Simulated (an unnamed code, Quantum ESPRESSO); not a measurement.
# AgI (F-43m): zone-centre phonons, part 2 of 3

Which modes does AgI (F-43m) have at the zone centre?

Quantum ESPRESSO 7.5; DFT PBE, scalar-relativistic, plane waves, PseudoDojo norm-conserving pseudopotentials.

So far. Step 2 (A probe with smearing): A gap of 1.3 eV opens on this mesh, so the crystal is taken as an insulator; the start stands at 2.0 GPa. Step 4 (Ground state): The cell stands at 0.087 GPa, close enough for phonons. The relaxed cell has a = 6.609 Å (conventional setting).

The database entry behind the starting cell differs from later determinations by our own check (about 0.3 % short), so it need not match the best structure at ambient conditions.

## 5. Zone-centre response

At q = 0 one unit cell holds all displacements; symmetry groups them into irreducible representations that are solved one by one. The response to a field gives ε∞ and the Born charges, which polar modes need.

File ph.in:

```
phonons
&INPUTPH
  prefix = 'x'
  outdir = './tmp'
  fildyn = 'g.dyn'
  tr2_ph = 1.0d-18
  epsil  = .true.
/
0.000000000 0.000000000 0.000000000
```

Started as:

```console
OMP_NUM_THREADS=1 mpirun -n 4 ph.x -nk 4 -in ph.in > ph.out
```

What it wrote:

```text
[banners, grids, parts of the stress and lines that vanish by symmetry left out]
[banner, memory and clock lines left out]
Program PHONON v.7.5

     ./tmp/x.save/

     IMPORTANT: XC functional enforced from input :
     Exchange-correlation= PBE
                           (   1   4   3   4   0   0   0)
     Any further DFT definition will be discarded
     Please, verify this is what you really want

     G-vector sticks info

     Reading collected, re-writing distributed wavefunctions in ./tmp/

     Number and degeneracy of irreps per q-point
       N         xq(1)         xq(2)         xq(3)   N irreps
       1   0.000000000   0.000000000   0.000000000       2
        3   3

     Calculation of q =    0.0000000   0.0000000   0.0000000

     phonons

     bravais-lattice index     =            0
     lattice parameter (alat)  =       8.8312  a.u.
     unit-cell volume          =     487.0214 (a.u.)^3
     number of atoms/cell      =            2
     number of atomic types    =            2
     kinetic-energy cut-off    =      82.0000  Ry
     charge density cut-off    =     328.0000  Ry
     convergence threshold     =      1.0E-18
     beta                      =       0.7000
     number of iterations used =            4
     Exchange-correlation= PBE
                           (   1   4   3   4   0   0   0)

     celldm(1)=    8.83123  celldm(2)=    0.00000  celldm(3)=    0.00000
     celldm(4)=    0.00000  celldm(5)=    0.00000  celldm(6)=    0.00000

     crystal axes: (cart. coord. in units of alat)
               a(1) = ( -0.7071  0.0000  0.7071 )
               a(2) = (  0.0000  0.7071  0.7071 )
               a(3) = ( -0.7071  0.7071  0.0000 )

     reciprocal axes: (cart. coord. in units 2 pi/alat)
               b(1) = ( -0.7071 -0.7071  0.7071 )
               b(2) = (  0.7071  0.7071  0.7071 )
               b(3) = ( -0.7071  0.7071 -0.7071 )

     Atoms inside the unit cell:

     Cartesian axes

     site n.  atom      mass           positions (alat units)
        1  Ag    107.8682   tau(    1) = (    0.00000    0.00000    0.00000  )
        2  I     126.9045   tau(    2) = (   -0.35355    0.35355    0.35355  )

     Computing dynamical matrix for
                    q = (   0.0000000   0.0000000   0.0000000 )

     25 Sym.Ops. (with q -> -q+G )

     G cutoff =  647.9718  (  48767 G-vectors)     FFT grid: ( 54, 54, 54)
     number of k points=    16
                       cart. coord. in units 2pi/alat
        k(    1) = (   0.0000000   0.0000000   0.0000000), wk =   0.0092593
        k(    2) = (  -0.1178511   0.1178511  -0.1178511), wk =   0.0740741
        k(    3) = (  -0.2357023   0.2357023  -0.2357023), wk =   0.0740741
        [... further k-points left out ...]

     PseudoPot. # 1 for Ag read from file:
     ./pseudo/Ag.upf
     Pseudo is Norm-conserving + core correction, Zval = 19.0
     Using radial grid of 1538 points,  6 beta functions with:
                l(1) =   0
                l(2) =   0
                l(3) =   1
                l(4) =   1
                l(5) =   2
                l(6) =   2

     PseudoPot. # 2 for I  read from file:
     ./pseudo/I.upf
     Pseudo is Norm-conserving + core correction, Zval =  7.0
     Using radial grid of 1188 points,  8 beta functions with:
                l(1) =   0
                l(2) =   0
                l(3) =   1
                l(4) =   1
                l(5) =   2
                l(6) =   2
                l(7) =   3
                l(8) =   3

     Mode symmetry, T_d (-43m)  point group:

     Electric field:
     Dielectric constant
     Born effective charges as d Force / d E

     Atomic displacements:
     There are    2 irreducible representations

     Representation     1      3 modes -  To be done

     Representation     2      3 modes -  To be done

     Alpha used in Ewald sum =   2.8000

     Electric Fields Calculation

      thresh= 1.000E-02 alpha_mix =  0.700 |ddv_scf|^2 =  1.111E-07

      thresh= 3.332E-05 alpha_mix =  0.700 |ddv_scf|^2 =  1.327E-08

      thresh= 1.152E-05 alpha_mix =  0.700 |ddv_scf|^2 =  6.586E-10

      thresh= 2.566E-06 alpha_mix =  0.700 |ddv_scf|^2 =  9.528E-12

      thresh= 3.087E-07 alpha_mix =  0.700 |ddv_scf|^2 =  4.118E-13

      thresh= 6.417E-08 alpha_mix =  0.700 |ddv_scf|^2 =  1.484E-14

      thresh= 1.218E-08 alpha_mix =  0.700 |ddv_scf|^2 =  2.049E-16

      thresh= 1.431E-09 alpha_mix =  0.700 |ddv_scf|^2 =  1.069E-17

      thresh= 3.270E-10 alpha_mix =  0.700 |ddv_scf|^2 =  2.164E-19

     End of electric fields calculation

          Dielectric constant in cartesian axis

          (       5.554925166       0.000000000      -0.000000000 )
          (       0.000000000       5.554925166       0.000000000 )
          (      -0.000000000       0.000000000       5.554925166 )

          Effective charges (d Force / dE) in cartesian axis without acoustic sum rule applied (asr)

           atom    1  Ag    Mean Z*:        1.30182
      Ex  (        1.30182       -0.00000       -0.00000 )
      Ey  (       -0.00000        1.30182        0.00000 )
      Ez  (       -0.00000        0.00000        1.30182 )
           atom    2  I     Mean Z*:       -1.33844
      Ex  (       -1.33844       -0.00000       -0.00000 )
      Ey  (        0.00000       -1.33844        0.00000 )
      Ez  (       -0.00000        0.00000       -1.33844 )

          Effective charges Sum: Mean:       -0.03662
             -0.03662       -0.00000       -0.00000
             -0.00000       -0.03662        0.00000
             -0.00000        0.00000       -0.03662

          Effective charges (d Force / dE) in cartesian axis with asr applied:
           atom    1  Ag    Mean Z*:        1.32013
      E*x (        1.32013       -0.00000       -0.00000 )
      E*y (       -0.00000        1.32013        0.00000 )
      E*z (       -0.00000        0.00000        1.32013 )
           atom    2  I     Mean Z*:       -1.32013
      E*x (       -1.32013        0.00000        0.00000 )
      E*y (        0.00000       -1.32013       -0.00000 )
      E*z (        0.00000       -0.00000       -1.32013 )

     Representation #   1 modes #   1   2   3

     Self-consistent Calculation

      thresh= 1.000E-02 alpha_mix =  0.700 |ddv_scf|^2 =  3.119E-08

      thresh= 1.766E-05 alpha_mix =  0.700 |ddv_scf|^2 =  3.575E-09

      thresh= 5.979E-06 alpha_mix =  0.700 |ddv_scf|^2 =  3.561E-11

      thresh= 5.968E-07 alpha_mix =  0.700 |ddv_scf|^2 =  2.143E-12

      thresh= 1.464E-07 alpha_mix =  0.700 |ddv_scf|^2 =  6.475E-14

[...]
End of self-consistent calculation

     Convergence has been achieved

     Representation #   2 modes #   4   5   6

     Self-consistent Calculation

[...]
thresh= 7.160E-05 alpha_mix =  0.700 |ddv_scf|^2 =  9.137E-10

      thresh= 3.023E-06 alpha_mix =  0.700 |ddv_scf|^2 =  6.490E-11

      thresh= 8.056E-07 alpha_mix =  0.700 |ddv_scf|^2 =  5.774E-13

      thresh= 7.599E-08 alpha_mix =  0.700 |ddv_scf|^2 =  8.373E-15

      thresh= 9.150E-09 alpha_mix =  0.700 |ddv_scf|^2 =  2.076E-16

      thresh= 1.441E-09 alpha_mix =  0.700 |ddv_scf|^2 =  1.078E-17

      thresh= 3.283E-10 alpha_mix =  0.700 |ddv_scf|^2 =  8.419E-19

     End of self-consistent calculation

     Convergence has been achieved

     Number of q in the star =    1
     List of q in the star:
          1   0.000000000   0.000000000   0.000000000

          Dielectric constant in cartesian axis

          (       5.554925166       0.000000000      -0.000000000 )
          (       0.000000000       5.554925166       0.000000000 )
          (      -0.000000000       0.000000000       5.554925166 )

          Effective charges (d Force / dE) in cartesian axis without acoustic sum rule applied (asr)

           atom    1  Ag    Mean Z*:        1.30182
      Ex  (        1.30182       -0.00000       -0.00000 )
      Ey  (       -0.00000        1.30182        0.00000 )
      Ez  (       -0.00000        0.00000        1.30182 )
           atom    2  I     Mean Z*:       -1.33844
      Ex  (       -1.33844       -0.00000       -0.00000 )
      Ey  (        0.00000       -1.33844        0.00000 )
      Ez  (       -0.00000        0.00000       -1.33844 )

          Effective charges Sum: Mean:       -0.03662
             -0.03662       -0.00000       -0.00000
             -0.00000       -0.03662        0.00000
             -0.00000        0.00000       -0.03662

          Effective charges (d Force / dE) in cartesian axis with asr applied:
           atom    1  Ag    Mean Z*:        1.32013
      E*x (        1.32013       -0.00000       -0.00000 )
      E*y (       -0.00000        1.32013        0.00000 )
      E*z (       -0.00000        0.00000        1.32013 )
           atom    2  I     Mean Z*:       -1.32013
      E*x (       -1.32013        0.00000        0.00000 )
      E*y (        0.00000       -1.32013       -0.00000 )
      E*z (        0.00000       -0.00000       -1.32013 )

     Diagonalizing the dynamical matrix

     q = (    0.000000000   0.000000000   0.000000000 )

 **************************************************************************
     freq (    1) =      -0.058862 [THz] =      -1.963426 [cm-1]
     freq (    2) =      -0.058862 [THz] =      -1.963426 [cm-1]
     freq (    3) =      -0.058862 [THz] =      -1.963426 [cm-1]
     freq (    4) =       2.713313 [THz] =      90.506374 [cm-1]
     freq (    5) =       2.713313 [THz] =      90.506374 [cm-1]
     freq (    6) =       2.713313 [THz] =      90.506374 [cm-1]
 **************************************************************************

     Mode symmetry, T_d (-43m)  point group:

     freq (   1-   3) =         -2.0  [cm-1]   --> T_2  G_15 P_4   I+R
     freq (   4-   6) =         90.5  [cm-1]   --> T_2  G_15 P_4   I+R
```

Numbers from this step:

```
miss of the charge sum rule                                       : 0.03662 e
largest acoustic frequency at the zone centre before the sum rule : -1.96 cm⁻¹
highest optical zone-centre mode (no LO-TO term)                  : 90.51 cm⁻¹
lowest optical zone-centre mode                                   : 90.51 cm⁻¹
mean high-frequency dielectric constant                           : 5.555
largest Born charge in size (third of the trace)                  : 1.338 e
```

Born charge (rows field, columns displacement), before the sum rule (e), principal values of the symmetric part by kind of site:

| atom | atoms with these values | low | middle | high | mean |
| --- | --- | --- | --- | --- | --- |
| Ag1 | 1 | 1.30 | 1.30 | 1.30 | 1.30 |
| I2 | 1 | -1.34 | -1.34 | -1.34 | -1.34 |

In full for I2:

```
-1.34  0.00  0.00
 0.00 -1.34  0.00
 0.00  0.00 -1.34
```

High-frequency dielectric tensor:

```
5.55 0.00 0.00
0.00 5.55 0.00
0.00 0.00 5.55
```

The acoustic modes at Γ come out as far as 2.0 cm⁻¹ from zero, where they should vanish, a small numerical error; the Born charges miss their sum rule by 0.037 e, which is fair.

## 6. Modes with the sum rule

A rigid shift of the crystal must cost nothing, but grids and finite bases break this; the acoustic sum rule is imposed before the matrix is diagonalised again. With Born charges the intensities follow, and the static dielectric tensor.

File dynmat.in:

```
&INPUT
  fildyn = 'g.dyn'
  asr    = 'simple'
  fileig = 'dynmat.eig'
  lperm  = .true.
/
```

Started as:

```console
dynmat.x -in dynmat.in > dynmat.out
```

What it wrote:

```text
[banner, memory and clock lines left out]
Program DYNMAT v.7.5

     Reading Dynamical Matrix from file g.dyn
     ...Force constants read
     ...epsilon and Z* read
     A direction for q was not specified:TO-LO splitting will be absent

     Polarizability (A^3 units)
     multiply by 0.397092 for Clausius-Mossotti correction
        26.159102    0.000000   -0.000000
         0.000000   26.159102    0.000000
        -0.000000    0.000000   26.159102

     IR activities are in (D/A)^2/amu units

# mode   [cm-1]    [THz]      IR
    1     -0.00   -0.0000    0.0000
    2     -0.00   -0.0000    0.0000
    3      0.00    0.0000    0.0000
    4     90.53    2.7140    0.6896
    5     90.53    2.7140    0.6896
    6     90.53    2.7140    0.6896

Electronic dielectric permittivity tensor (relative, adimensional)
         5.554925    0.000000   -0.000000
         0.000000    5.554925    0.000000
        -0.000000    0.000000    5.554925

 ... with zone-center polar mode contributions
         8.041472   -0.000000   -0.000000
        -0.000000    8.041472    0.000000
        -0.000000    0.000000    8.041472
```

This step gave:

| Item | Value |
| --- | --- |
| highest optical zone-centre mode (no LO-TO term) | 90.53 cm⁻¹ |
| lowest optical zone-centre mode | 90.53 cm⁻¹ |
| mean static dielectric constant | 8.041 |

Unit eigenvectors of the mass-weighted matrix after the sum rule; no LO-TO term. The modes at Γ (shares of kinetic energy by element, %):

| mode | frequency (cm⁻¹) | symmetry | Ag % | I % |
| --- | --- | --- | --- | --- |
| 1 | 0.0 | acoustic | 46 | 54 |
| 2 | 0.0 | acoustic | 46 | 54 |
| 3 | 0.0 | acoustic | 46 | 54 |
| 4 | 90.5 | T2 | 54 | 46 |
| 5 | 90.5 | T2 | 54 | 46 |
| 6 | 90.5 | T2 | 54 | 46 |

Displacements in mode 5 (90.5 cm⁻¹), the largest set to 1:
```
Ag1  0.00  0.00  1.00
I2   0.00  0.00 -0.85
```

Degenerate modes summed, no LO-TO term. Lines of the infrared spectrum (strongest = 100):

| position (cm⁻¹) | lines merged | label | IR intensity, relative |
| --- | --- | --- | --- |
| 91 | 3 | T2 | 100 |

Static dielectric tensor (ions relaxed, fixed cell):

```
8.04 0.00 0.00
0.00 8.04 0.00
0.00 0.00 8.04
```

The rule moves no optical mode by more than 0.1 cm⁻¹.

## 7. Sum rules set otherwise (asr no)

Without the rule the raw error of the acoustic modes shows.

File dynmat.in:

```
&INPUT
  fildyn = 'g.dyn'
  asr    = 'no'
  fileig = 'dynmat.eig'
  lperm  = .true.
/
```

Started as:

```console
dynmat.x -in dynmat.in > dynmat.out
```

What it wrote:

```text
[banner, memory and clock lines left out]
Program DYNMAT v.7.5

     Reading Dynamical Matrix from file g.dyn
     ...Force constants read
     ...epsilon and Z* read
     A direction for q was not specified:TO-LO splitting will be absent

     Polarizability (A^3 units)
     multiply by 0.397092 for Clausius-Mossotti correction
        26.159102    0.000000   -0.000000
         0.000000   26.159102    0.000000
        -0.000000    0.000000   26.159102

     IR activities are in (D/A)^2/amu units

# mode   [cm-1]    [THz]      IR
    1     -1.96   -0.0589    0.0001
    2     -1.96   -0.0589    0.0001
    3     -1.96   -0.0589    0.0001
    4     90.51    2.7133    0.6880
    5     90.51    2.7133    0.6880
    6     90.51    2.7133    0.6880

Electronic dielectric permittivity tensor (relative, adimensional)
         5.554925    0.000000   -0.000000
         0.000000    5.554925    0.000000
        -0.000000    0.000000    5.554925

 ... with zone-center polar mode contributions
         8.037204   -0.000000   -0.000000
        -0.000000    8.037204    0.000000
        -0.000000    0.000000    8.037204
```

Read from the output:

| Item | Value |
| --- | --- |
| highest optical zone-centre mode (no LO-TO term) | 90.51 cm⁻¹ |
| lowest optical zone-centre mode | 90.51 cm⁻¹ |
| mean static dielectric constant | 8.037 |

Zone-centre frequencies as printed; negative means imaginary. Modes:

| mode | frequency (cm⁻¹) |
| --- | --- |
| 1 | -1.96 |
| 2 | -1.96 |
| 3 | -1.96 |
| 4 | 90.51 |
| 5 | 90.51 |
| 6 | 90.51 |

Against the first rule no mode moves by more than 2.0 cm⁻¹.

## 8. Sum rules set otherwise: a sum rule for molecules or wires on a crystal

This rule also removes rotations, which suits wires and not a crystal; it is tried to see the harm.

File dynmat.in:

```
&INPUT
  fildyn = 'g.dyn'
  asr    = 'one-dim'
  fileig = 'dynmat.eig'
  lperm  = .true.
/
```

Started as:

```console
dynmat.x -in dynmat.in > dynmat.out
```

What it wrote:

```text
[banner, memory and clock lines left out]
Program DYNMAT v.7.5

     Reading Dynamical Matrix from file g.dyn
     ...Force constants read
     ...epsilon and Z* read
asr rotation axis in 1D system=    3
     Acoustic Sum Rule: || Z*(ASR) - Z*(orig)|| =    1.867488E+00
     Acoustic Sum Rule: ||dyn(ASR) - dyn(orig)||=    7.230272E-02
     A direction for q was not specified:TO-LO splitting will be absent

     Polarizability (A^3 units)
     multiply by 0.397092 for Clausius-Mossotti correction
        26.159102    0.000000   -0.000000
         0.000000   26.159102    0.000000
        -0.000000    0.000000   26.159102

     IR activities are in (D/A)^2/amu units

# mode   [cm-1]    [THz]      IR
    1     -0.00   -0.0000    0.0000
    2     -0.00   -0.0000    0.0000
    3      0.00    0.0000    0.0000
    4      0.00    0.0000    0.0000
    5     90.51    2.7134    0.6896
    6     90.51    2.7134    0.6896

Electronic dielectric permittivity tensor (relative, adimensional)
         5.554925    0.000000   -0.000000
         0.000000    5.554925    0.000000
        -0.000000    0.000000    5.554925

 ... with zone-center polar mode contributions
         6.798788   -1.243862    0.000000
        -1.243862    6.798788    0.000000
         0.000000    0.000000    8.042650
```

The program raised no error, yet the settings are not those of a careful run.

The fault: a sum rule for molecules or wires on a crystal; 1 optical mode is projected out to zero frequency, as if it were a rotation, and the static dielectric tensor is spoilt.

For a crystal the rule has to be 'simple' or 'crystal'.

Zone-centre frequencies as printed; negative means imaginary. Modes:

| mode | frequency (cm⁻¹) |
| --- | --- |
| 1 | 0 |
| 2 | 0 |
| 3 | 0 |
| 4 | 0 |
| 5 | 90.51 |
| 6 | 90.51 |

## 9. The LO-TO splitting (1 0 0)

A longitudinal polar mode sets up a macroscopic field that stiffens it; the term hangs on the direction from which q goes to zero.

File dynmat.in:

```
&INPUT
  fildyn = 'g.dyn'
  asr    = 'simple'
  fileig = 'dynmat.eig'
  q(1)   = 1.0
  q(2)   = 0.0
  q(3)   = 0.0
/
```

Started as:

```console
dynmat.x -in dynmat.in > dynmat.out
```

What it wrote:

```text
[banner, memory and clock lines left out]
Program DYNMAT v.7.5

     Reading Dynamical Matrix from file g.dyn
     ...Force constants read
     ...epsilon and Z* read

     Polarizability (A^3 units)
     multiply by 0.397092 for Clausius-Mossotti correction
        26.159102    0.000000   -0.000000
         0.000000   26.159102    0.000000
        -0.000000    0.000000   26.159102

     IR activities are in (D/A)^2/amu units

# mode   [cm-1]    [THz]      IR
    1     -0.00   -0.0000    0.0000
    2     -0.00   -0.0000    0.0000
    3      0.00    0.0000    0.0000
    4     90.53    2.7140    0.6896
    5     90.53    2.7140    0.6896
    6    108.92    3.2654    0.6896
```

This step gave:

```
highest mode moved by the LO-TO term : 108.9 cm⁻¹
```

Zone-centre frequencies as printed; negative means imaginary. Modes:

| mode | frequency (cm⁻¹) |
| --- | --- |
| 1 | 0 |
| 2 | 0 |
| 3 | 0 |
| 4 | 90.53 |
| 5 | 90.53 |
| 6 | 108.9 |

The field moves one mode, from 90 to 109 cm⁻¹; the others stay.

[end of part 2 of 3]

[Host names and launcher messages were left out of these logs when they were recorded.]

[Logs are printed without paths, hosts, clocks, repeated set-up lines and the standing remarks that a program may print on its own settings, such as how far it seeks lower states.]

[Hosts, paths, dates, database ids (printed as entryN), source tags and the programs' standing remarks are cut or masked in the printed files.]
